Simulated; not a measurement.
## SrAl2S4 (Cccm): V_Al, q = +1

One charge state (+1) of a vacancy in SrAl2S4 (Cccm), run in a cell of 56 host atoms with 1 Al taken out.

Method: plane-wave PAW DFT, PBEsol; relaxation and single points of a defect supercell at fixed charge in a uniform background.

**1. Starting point**

The cell holds 55 atoms: 8 Sr, 15 Al and 32 S. Its edges and angles: a = 14.695 Å, b = 11.978 Å, c = 11.937 Å, α = 75.8°, β = 52.2°, γ = 52.0°. It derives from SrAl2S4 (space group Cccm). Nearest the centre at fractional (0.619, 0.381, 0.620): S30 at 2.25 Å, S47 at 2.27 Å, S53 at 2.27 Å, S27 at 2.29 Å, Al13 at 2.95 Å, Al14 at 2.98 Å, S25 at 3.71 Å, Sr4 at 3.76 Å. The cell carries charge +1.

The host's dielectric constants go in as inputs: (5.15, 4.65, 4.64) for the electrons alone, (9.32, 8.46, 7.92) with the ions, computed on the host (DFPT, PBEsol).

The cell's shortest repeat is 11.8 Å.

**2. Geometry, PBEsol**

Each atom starts 0.05 Å or so off its site in a random direction: a symmetric start keeps its symmetry, and would miss off-centre moves and Jahn–Teller distortions. Forces are taken at one point at (¼, ¼, ¼). The cell holds 1 electron fewer than the neutral one, with a uniform background that keeps it neutral on the whole.

qp1.relax/input.yaml reads:

```yaml
crystal:
  lattice:
    - [0.0, 10.36681709, 10.41477452]
    - [5.91708563, 0.0, 10.41477452]
    - [5.91708563, 10.36681709, 0.0]
  atoms:
    - { symbol: Sr, position: [0.375, 0.875, 0.125] }
    - { symbol: Sr, position: [0.375, 0.875, 0.625] }
    - { symbol: Sr, position: [0.875, 0.375, 0.125] }
    - { symbol: Sr, position: [0.875, 0.375, 0.625] }
    - { symbol: Sr, position: [0.125, 0.625, 0.375] }
    - { symbol: Sr, position: [0.125, 0.625, 0.875] }
    - { symbol: Sr, position: [0.625, 0.125, 0.375] }
    - { symbol: Sr, position: [0.625, 0.125, 0.875] }
    - { symbol: Al, position: [0.11860939, 0.88139061, 0.11981368] }
    - { symbol: Al, position: [0.11860939, 0.88139061, 0.61981368] }
    - { symbol: Al, position: [0.61860939, 0.38139061, 0.11981368] }
    - { symbol: Al, position: [0.38139061, 0.61860939, 0.38018632] }
    - { symbol: Al, position: [0.38139061, 0.61860939, 0.88018632] }
    - { symbol: Al, position: [0.88139061, 0.11860939, 0.38018632] }
    - { symbol: Al, position: [0.88139061, 0.11860939, 0.88018632] }
    - { symbol: Al, position: [0.36981368, 0.13018632, 0.36860939] }
    - { symbol: Al, position: [0.36981368, 0.13018632, 0.86860939] }
    - { symbol: Al, position: [0.86981368, 0.63018632, 0.36860939] }
    - { symbol: Al, position: [0.86981368, 0.63018632, 0.86860939] }
    - { symbol: Al, position: [0.13018632, 0.36981368, 0.13139061] }
    - { symbol: Al, position: [0.13018632, 0.36981368, 0.63139061] }
    - { symbol: Al, position: [0.63018632, 0.86981368, 0.13139061] }
    - { symbol: Al, position: [0.63018632, 0.86981368, 0.63139061] }
    - { symbol: S, position: [0.32363615, 0.67636385, 0.09106717] }
    - { symbol: S, position: [0.32363615, 0.67636385, 0.59106717] }
    - { symbol: S, position: [0.82363615, 0.17636385, 0.09106717] }
    - { symbol: S, position: [0.82363615, 0.17636385, 0.59106717] }
    - { symbol: S, position: [0.17636385, 0.82363615, 0.40893283] }
    - { symbol: S, position: [0.17636385, 0.82363615, 0.90893283] }
    - { symbol: S, position: [0.67636385, 0.32363615, 0.40893283] }
    - { symbol: S, position: [0.67636385, 0.32363615, 0.90893283] }
    - { symbol: S, position: [0.34106717, 0.15893283, 0.07363615] }
    - { symbol: S, position: [0.34106717, 0.15893283, 0.57363615] }
    - { symbol: S, position: [0.84106717, 0.65893283, 0.07363615] }
    - { symbol: S, position: [0.84106717, 0.65893283, 0.57363615] }
    - { symbol: S, position: [0.15893283, 0.34106717, 0.42636385] }
    - { symbol: S, position: [0.15893283, 0.34106717, 0.92636385] }
    - { symbol: S, position: [0.65893283, 0.84106717, 0.42636385] }
    - { symbol: S, position: [0.65893283, 0.84106717, 0.92636385] }
    - { symbol: S, position: [0.41743096, 0.91743096, 0.33256904] }
    - { symbol: S, position: [0.41743096, 0.91743096, 0.83256904] }
    - { symbol: S, position: [0.91743096, 0.41743096, 0.33256904] }
    - { symbol: S, position: [0.91743096, 0.41743096, 0.83256904] }
    - { symbol: S, position: [0.08256904, 0.08256904, 0.16743096] }
    - { symbol: S, position: [0.08256904, 0.08256904, 0.66743096] }
    - { symbol: S, position: [0.58256904, 0.58256904, 0.16743096] }
    - { symbol: S, position: [0.58256904, 0.58256904, 0.66743096] }
    - { symbol: S, position: [0.08256904, 0.58256904, 0.16743096] }
    - { symbol: S, position: [0.08256904, 0.58256904, 0.66743096] }
    - { symbol: S, position: [0.58256904, 0.08256904, 0.16743096] }
    - { symbol: S, position: [0.58256904, 0.08256904, 0.66743096] }
    - { symbol: S, position: [0.41743096, 0.41743096, 0.33256904] }
    - { symbol: S, position: [0.41743096, 0.41743096, 0.83256904] }
    - { symbol: S, position: [0.91743096, 0.91743096, 0.33256904] }
    - { symbol: S, position: [0.91743096, 0.91743096, 0.83256904] }
  host:
    repeats: [1, 1, 1]
    atoms:
      - { symbol: Sr, position: [0.375, 0.875, 0.125] }
      - { symbol: Sr, position: [0.375, 0.875, 0.625] }
      # ... 54 more atoms of the perfect host
total_charge: 1
basis:
  ecutwfc: 420
  xc_grid: 2
hamiltonian:
  xc: pbesol
kpoints:
  mp_grid: { grid: [1, 1, 1], shift: [0.25, 0.25, 0.25] }
scf:
  occupations: { method: fixed }
  max_iter: 100
output:
  forces: true
  charged_corrections:
    epsilon: [5.15, 4.65, 4.64]
    static_epsilon: [9.32, 8.46, 7.92]
    defect_position: [0.619155, 0.380845, 0.62021]
relax:
  f_tol: 0.02
  max_steps: 80
  random_displacement: { amplitude: 0.05, seed: 4408 }
checkpoint:
  write: "../qp1.relax.run"
  compress: false
  write_wavefunctions: true
  write_every: 100000
```

Started as:

```sh
$ dft run input.yaml --threads 8 --pin off --max-ram 22609MiB --backend cpu --events-out ev --progress --plain --runs-dir out
```

Numbers of over 12 decimals in the logs are rounded to 6 here.

What it wrote:

```text
[... repeated set-up lines and file paths are left out, and long positions are rounded to six places ...]
Engine: dft, aarch64-unknown-linux-gnu
Pseudopotentials: kind: paw
Pseudopotential: Sr, paw, valence charge 10, recommended cutoff 420 eV (normal), Sr.paw
Pseudopotential: Al, paw, valence charge 3, recommended cutoff 420 eV (normal), Al.paw
Pseudopotential: S, paw, valence charge 6, recommended cutoff 420 eV (normal), S.paw
Functional definition: PBEsol
  exchange = pbesol_x
  correlation = pbesol_c
Crystal: 55 atoms, lattice volume = 1277.713 Å³
Basis set: ecut = 420 eV, 24919 PW (Γ), exchange–correlation on 200×162×160 points (8 copies of the dense FFT grid, shifted against one another)
Bands: 213, of which v1, the nominal top of the filled ones, is band 158 counted from 1 (157 counted from 0)
Symmetry: 1 space group operations
k-points: 1
Non-local potential: Sr, projectors of the file, l = 0: 3, l = 1: 2, l = 2: 2
Non-local potential: Al, projectors of the file, l = 0: 2, l = 1: 2, l = 2: 1
Non-local potential: S, projectors of the file, l = 0: 2, l = 1: 2, l = 2: 2
PAW form: soft (Blöchl's): semilocal exchange-correlation on the pseudo side does not see the compensation charge
PAW frozen core: Sr, regenerated for the run's functional, and the local potential with it (the file was generated under x = pbe(κ = 0.804, μ = 0.219515), c = pbe(β = 0.066725))
PAW frozen core: Al, regenerated for the run's functional, and the local potential with it (the file was generated under x = pbe(κ = 0.804, μ = 0.219515), c = pbe(β = 0.066725))
PAW frozen core: S, regenerated for the run's functional, and the local potential with it (the file was generated under x = pbe(κ = 0.804, μ = 0.219515), c = pbe(β = 0.066725))
PAW one-centre angular grid: Sr, 110 points (default); XC on 64 Gauss nodes
PAW one-centre angular grid: Al, 110 points (default); XC on 64 Gauss nodes
PAW one-centre angular grid: S, 110 points (default); XC on 64 Gauss nodes
Initial density: superposition of atomic densities (neutral atoms scaled as one to the charged cell's electrons: chi_scale 0, normalization atom), corrected by the library's trained network
Initial wavefunctions: pseudopotential atomic-orbital guess
Functional: x = pbesol(κ = 0.804, μ = 0.123457), c = pbesol(β = 0.046)
SCF iter   1: F=—  HF=-64203.372334 eV  |F-HF|=—  |Δ(HF+E_count)|=         —  Δρ=1.07e-2  dr2=6.40e0  ethr=1.77e-3  ⟨swp⟩=5.0  Hψ=766  notcnv=0  defer=53
preconditioner: auto → Resta (q_TF=auto, 2.162 Å⁻¹)  ε∞=3.5  [insulator: Δε(μ)=0.278 eV  Ē_g=11.426 eV  n_scr=192 (ndim 8)  ℏωp=18.0 eV  f_vac=0.036  ε∞_Penn≈3.5]
SCF iter   2: F=—  HF=-64202.042399 eV  |F-HF|=—  |Δ(HF+E_count)|=    1.33e0  Δρ=7.16e-3  dr2=1.80e0  ethr=1.77e-3  ⟨swp⟩=3.0  Hψ=322  notcnv=0  defer=53
SCF iter   3: F=—  HF=-64202.291525 eV  |F-HF|=—  |Δ(HF+E_count)|=   2.49e-1  Δρ=1.05e-2  dr2=4.42e0  ethr=5.69e-4  ⟨swp⟩=3.0  Hψ=321  notcnv=0  defer=53  recentre
SCF iter   4: F=—  HF=-64201.882980 eV  |F-HF|=—  |Δ(HF+E_count)|=   4.09e-1  Δρ=3.38e-3  dr2=3.01e-1  ethr=5.69e-4  ⟨swp⟩=3.0  Hψ=261  notcnv=0  defer=53
SCF iter   5: F=—  HF=-64202.036230 eV  |F-HF|=—  |Δ(HF+E_count)|=   1.53e-1  Δρ=9.11e-3  dr2=3.12e0  ethr=9.53e-5  ⟨swp⟩=3.0  Hψ=270  notcnv=0  defer=53  recentre
SCF iter   6: F=—  HF=-64201.885722 eV  |F-HF|=—  |Δ(HF+E_count)|=   1.51e-1  Δρ=4.65e-3  dr2=8.22e-1  ethr=9.53e-5  ⟨swp⟩=3.0  Hψ=323  notcnv=0  defer=53
SCF iter   7: F=—  HF=-64201.844050 eV  |F-HF|=—  |Δ(HF+E_count)|=   4.17e-2  Δρ=1.74e-3  dr2=1.06e-1  ethr=9.53e-5  ⟨swp⟩=2.0  Hψ=167  notcnv=0  defer=53
SCF iter   8: F=—  HF=-64201.839397 eV  |F-HF|=—  |Δ(HF+E_count)|=   4.65e-3  Δρ=7.91e-4  dr2=2.09e-2  ethr=3.36e-5  ⟨swp⟩=2.0  Hψ=167  notcnv=0  defer=53
SCF iter   9: F=—  HF=-64201.838890 eV  |F-HF|=—  |Δ(HF+E_count)|=   5.07e-4  Δρ=3.31e-4  dr2=4.20e-3  ethr=6.61e-6  ⟨swp⟩=2.0  Hψ=169  notcnv=0  defer=53
SCF iter  10: F=—  HF=-64201.839779 eV  |F-HF|=—  |Δ(HF+E_count)|=   8.89e-4  Δρ=1.06e-4  dr2=2.81e-4  ethr=1.33e-6  ⟨swp⟩=1.0  Hψ=213  notcnv=0  defer=53
SCF iter  11: F=—  HF=-64201.839832 eV  |F-HF|=—  |Δ(HF+E_count)|=   5.30e-5  Δρ=6.74e-5  dr2=1.17e-4  ethr=8.91e-8  ⟨swp⟩=3.0  Hψ=265  notcnv=0  defer=53
SCF iter  12: F=—  HF=-64201.839851 eV  |F-HF|=—  |Δ(HF+E_count)|=   1.87e-5  Δρ=5.95e-5  dr2=1.17e-4  ethr=3.70e-8  ⟨swp⟩=2.0  Hψ=167  notcnv=0  defer=53
SCF iter  13: F=—  HF=-64201.839851 eV  |F-HF|=—  |Δ(HF+E_count)|=   7.35e-7  Δρ=2.58e-5  dr2=2.55e-5  ethr=3.70e-8  ⟨swp⟩=1.0  Hψ=166  notcnv=0  defer=53
SCF iter  14: F=-64201.839852 eV  HF=-64201.839852 eV  |F-HF|=1.15e-8  |Δ(HF+E_count)|=   5.74e-7  Δρ=5.93e-6  dr2=1.01e-6  ethr=3.16e-9  ⟨swp⟩=4.0  Hψ=526  notcnv=0
SCF 1 converged in 14 iterations: F = -64201.839852 eV  dr2 = 1.01e-6
  greatest PAW one-centre occupation: 0.986 electrons in one spin orbital (limit 2), on the Sr atom at site 2 (counted from 0), in its partial waves of l = 0
relax step   1: F+E_penalty+E_count = -64201.83985189 eV  Δ(F+E_penalty+E_count) = +0.000e0 eV  max|allowed force component| = 1.187e0 eV/Å  Δτ_max = 0.0000 Å  (14 SCF iters, dr2 threshold 1.00e-5 eV, accepted)
[... the SCF cycles and remarks between the steps are left out from here to the last step ...]
relax step   2: F+E_penalty+E_count = -64202.65022161 eV  Δ(F+E_penalty+E_count) = -8.104e-1 eV  max|allowed force component| = 7.107e-1 eV/Å  Δτ_max = 0.1907 Å  (8 SCF iters, dr2 threshold 8.81e-5 eV, accepted)
relax step   3: F+E_penalty+E_count = -64203.31934201 eV  Δ(F+E_penalty+E_count) = -6.691e-1 eV  max|allowed force component| = 1.035e0 eV/Å  Δτ_max = 0.1969 Å  (8 SCF iters, dr2 threshold 3.16e-5 eV, accepted)
relax step   4: F+E_penalty+E_count = -64204.16600728 eV  Δ(F+E_penalty+E_count) = -8.467e-1 eV  max|allowed force component| = 1.247e0 eV/Å  Δτ_max = 0.1979 Å  (5 SCF iters, dr2 threshold 1.00e-4 eV, accepted)
relax step   5: F+E_penalty+E_count = -64204.57300712 eV  Δ(F+E_penalty+E_count) = -4.070e-1 eV  max|allowed force component| = 1.001e0 eV/Å  Δτ_max = 0.1925 Å  (5 SCF iters, dr2 threshold 1.00e-4 eV, accepted)
relax step   6: F+E_penalty+E_count = -64204.68083169 eV  Δ(F+E_penalty+E_count) = -1.078e-1 eV  max|allowed force component| = 2.828e-1 eV/Å  Δτ_max = 0.2000 Å  (5 SCF iters, dr2 threshold 1.00e-4 eV, accepted)
relax step   7: F+E_penalty+E_count = -64204.74144650 eV  Δ(F+E_penalty+E_count) = -6.061e-2 eV  max|allowed force component| = 9.237e-2 eV/Å  Δτ_max = 0.1669 Å  (6 SCF iters, dr2 threshold 6.38e-6 eV, accepted)
relax step   8: F+E_penalty+E_count = -64204.74619433 eV  Δ(F+E_penalty+E_count) = -4.748e-3 eV  max|allowed force component| = 4.446e-2 eV/Å  Δτ_max = 0.0547 Å  (6 SCF iters, dr2 threshold 6.80e-7 eV, accepted)
SCF iter   1: F=—  HF=-64204.748338 eV  |F-HF|=—  |Δ(HF+E_count)|=         —  Δρ=6.63e-4  dr2=4.43e-3  ethr=1.23e-5  ⟨swp⟩=6.0  Hψ=403  notcnv=0  defer=53
SCF iter   2: F=—  HF=-64204.747420 eV  |F-HF|=—  |Δ(HF+E_count)|=   9.18e-4  Δρ=3.32e-4  dr2=9.85e-4  ethr=1.40e-6  ⟨swp⟩=2.0  Hψ=318  notcnv=0  defer=53
SCF iter   3: F=—  HF=-64204.747195 eV  |F-HF|=—  |Δ(HF+E_count)|=   2.25e-4  Δρ=5.34e-5  dr2=3.61e-5  ethr=3.12e-7  ⟨swp⟩=2.0  Hψ=316  notcnv=0  defer=53
SCF iter   4: F=—  HF=-64204.748255 eV  |F-HF|=—  |Δ(HF+E_count)|=   1.06e-3  Δρ=1.43e-5  dr2=5.17e-6  ethr=1.14e-8  ⟨swp⟩=2.0  Hψ=292  notcnv=0  defer=50
SCF iter   5: F=—  HF=-64204.748256 eV  |F-HF|=—  |Δ(HF+E_count)|=   4.56e-7  Δρ=5.08e-6  dr2=5.10e-7  ethr=1.64e-9  ⟨swp⟩=2.0  Hψ=292  notcnv=0  defer=50
SCF iter   6: F=-64204.748256 eV  HF=-64204.748256 eV  |F-HF|=6.39e-8  |Δ(HF+E_count)|=   2.57e-7  Δρ=1.69e-6  dr2=6.43e-8  ethr=3.16e-11  ⟨swp⟩=5.0  Hψ=694  notcnv=0
SCF 9 converged in 6 iterations: F = -64204.748256 eV  dr2 = 6.43e-8
relax step   9: F+E_penalty+E_count = -64204.74825601 eV  Δ(F+E_penalty+E_count) = -2.062e-3 eV  max|allowed force component| = 1.701e-2 eV/Å  Δτ_max = 0.0228 Å  (6 SCF iters, accepted)
NSCF: frozen V_eff on 1 k-points
the band table was solved once a step of the walk had ended and its energy, with any forces and stress, was formed, with the checks that follow a solve (1173 applications of the Hamiltonian). They found nothing against the state; [...]
SCF converged after 6 iterations
Free energy (F): -64204.748256 eV
Harris-Foulkes:  -64204.748256 eV  (|F-HF|=6.39e-8)
Internal energy: -64204.748256 eV  (E = F + TS)
E sigma→0 (E₀):  -64204.748256 eV
Fermi energy:    4.719417 eV
--- Per-component energies (eV) ---
  E_band       = -1041.030008
  E_kinetic    = 5743.742564
  E_local      = -10469.240810  (includes V_loc(G=0)·N_el)
  E_nonlocal   = 2691.857279
  E_hartree    = 3039.326460
  E_xc         = -5049.743561
  E_vxc        = -4537.616853  (∫ρ·V_xc dr)
  E_paw        = -46672.286992  (= ΣΔE_a)
  E_vpaw       = -548.425197  (= ΣTr[D̂ρ^β])
  E_aug_tail   = 0.000002  (compensation charges beyond the density's cutoff)
  E_ewald      = -13491.747440
  E_core_change = 3.344242  (= ΣΔE_core)
  E_smearing   = -0.000000  (= −TS)
  E_closure    = 0.000000  (closes the sum)
  E_deformation_potential = 12.093208  (in the stress; not in F)
  Σ components = -64204.748256   (vs F -64204.748256, Δ=0.00e0)
--- Forces (eV/Å), atoms counted from 1 ---
  atom   1  Sr    -0.00260834     0.00335621     0.00067641
  atom   2  Sr     0.00120688    -0.00168077    -0.00439390
  [... 1 atom left out ...]
  atom   4  Sr    -0.00087888     0.00515455    -0.00195305
  [... 3 atoms left out ...]
  atom   8  Sr    -0.00337706     0.00591690     0.00606344
  [... 4 atoms left out ...]
  atom  13  Al    -0.00992665    -0.00151235    -0.00292977
  atom  14  Al    -0.00562823     0.01700756    -0.00034429
  [... 10 atoms left out ...]
  atom  25  S      0.00672993    -0.00701789     0.00045993
  [... 1 atom left out ...]
  atom  27  S      0.00346259     0.00578947    -0.00193137
  [... 2 atoms left out ...]
  atom  30  S      0.00333244    -0.00727674     0.00397741
  [... 11 atoms left out ...]
  atom  42  S      0.00544158    -0.00023390    -0.00075452
  [... 4 atoms left out ...]
  atom  47  S     -0.00001063     0.00450208    -0.00605507
  [... 5 atoms left out ...]
  atom  53  S      0.00523948     0.00295383     0.00748768
  [... 2 atoms left out ...]
  max |Σ_I F_I| component: 5.57e-5 eV/Å
--- Charged-cell corrections in eV (Makov–Payne, q = +1.000 e, ε = [9.320, 8.460, 7.920]) ---
  F (periodic)     = -64204.748256  (uncorrected; the corrections below are reported, never added to it)
  E_corr1          = +0.223219  (monopole, q²α_M/2ε̄L, of the cell on which ε is isotropic)
  F Makov-Payne    = -64204.525037  (F + E_corr1; no measured alignment; for a localised charge, not one spread in a band: unchecked)
  no potential alignment in this run, which stands beside a crystal: run the host's input off dft write-host-input, and read the two finished runs by dft place-levels (neither reads a slab, a wire or a sheet, whose cell leaves a vacuum)
--- Band table (eV) ---
  k-point 0: bands = ["-29.3051", "-29.3039", "-29.3026", "-29.2996", [... 205 left out ...] "10.4596", "10.4820", "10.5298", "10.6086"]
--- Relaxed structure (9 steps of the walk, 9 accepted, 0 SCFs on fresh bases) ---
  F+E_penalty+E_count = -64204.74825601 eV   max|allowed force component| = 1.701e-2 eV/Å
  atoms:
    - { symbol: Sr, position: [0.382549, 0.873489, 0.120807] }
    - { symbol: Sr, position: [0.372004, 0.876888, 0.621418] }
    [... 1 atom left out ...]
    - { symbol: Sr, position: [0.868219, 0.378769, 0.625448] }
    [... 3 atoms left out ...]
    - { symbol: Sr, position: [0.621459, 0.131997, 0.872380] }
    [... 4 atoms left out ...]
    - { symbol: Al, position: [0.358563, 0.643371, 0.897703] }
    - { symbol: Al, position: [0.926601, 0.073924, 0.366876] }
    [... 10 atoms left out ...]
    - { symbol: S, position: [0.316339, 0.684109, 0.590297] }
    [... 1 atom left out ...]
    - { symbol: S, position: [0.789945, 0.209987, 0.576325] }
    [... 2 atoms left out ...]
    - { symbol: S, position: [0.708818, 0.290918, 0.449993] }
    [... 11 atoms left out ...]
    - { symbol: S, position: [0.916469, 0.420254, 0.332497] }
    [... 4 atoms left out ...]
    - { symbol: S, position: [0.558670, 0.547003, 0.672166] }
    [... 5 atoms left out ...]
    - { symbol: S, position: [0.452842, 0.443144, 0.778585] }
    [... 2 atoms left out ...]
```

The job ended after 96 s (8 threads of Arm Neoverse V2, shared host; peak memory 1.9 GiB; 7.1 min of CPU time).

The steps of the relaxation:

```csv
step,energy less that of the first step (eV),largest force component (eV/Å)
1,0.0000,1.1870
2,-0.8104,0.7107
3,-1.4795,1.0352
4,-2.3262,1.2471
5,-2.7332,1.0013
6,-2.8410,0.2828
7,-2.9016,0.0924
8,-2.9063,0.0445
9,-2.9084,0.0170
```

The atoms that moved most (Å, from the sites as typed, ahead of the random displacement, the mean shift of all atoms taken out):

```
atom      dx      dy      dz  length
 S30   0.050   0.770  -0.007   0.771
 S53  -0.167  -0.185   0.632   0.679
 S47  -0.182  -0.191  -0.624   0.677
 S27   0.112  -0.494  -0.005   0.507
Al14  -0.343   0.338   0.001   0.482
Al13   0.251  -0.047   0.016   0.256
 S54  -0.123   0.054  -0.061   0.148
 S44  -0.124   0.050   0.063   0.148
```

The largest force component ends at 0.0170 eV/Å, within the tolerance of 0.02 eV/Å. The energy fell by 2.91 eV, counted from the randomly displaced start.

Neighbours of the ideal centre at the end:

```csv
atom,distance (Å)
S47,1.697
S53,1.697
S30,1.747
S27,1.837
Al13,3.200
Al14,3.365
Sr8,3.688
Sr4,3.690
```

Among the atoms that came to bonding distance: S53–S47 2.18 Å (from 3.44); S27–S30 2.17 Å (from 3.42).

(Part 1 of 2 ends here.)

[Logs are printed without paths, hosts, clocks, repeated set-up lines and the standing remarks that a program may print on its own settings, such as how far it seeks lower states.]

[Hosts, paths, dates, database ids (printed as entryN), source tags and the programs' standing remarks are cut or masked in the printed files.]

[A defect's name tells the site on which it was built; relaxed atoms can leave that site.]

[For some hosts the program warned that the k-mesh of the response run may be too coarse for force constants and the static dielectric constant; such warnings are not shown here.]
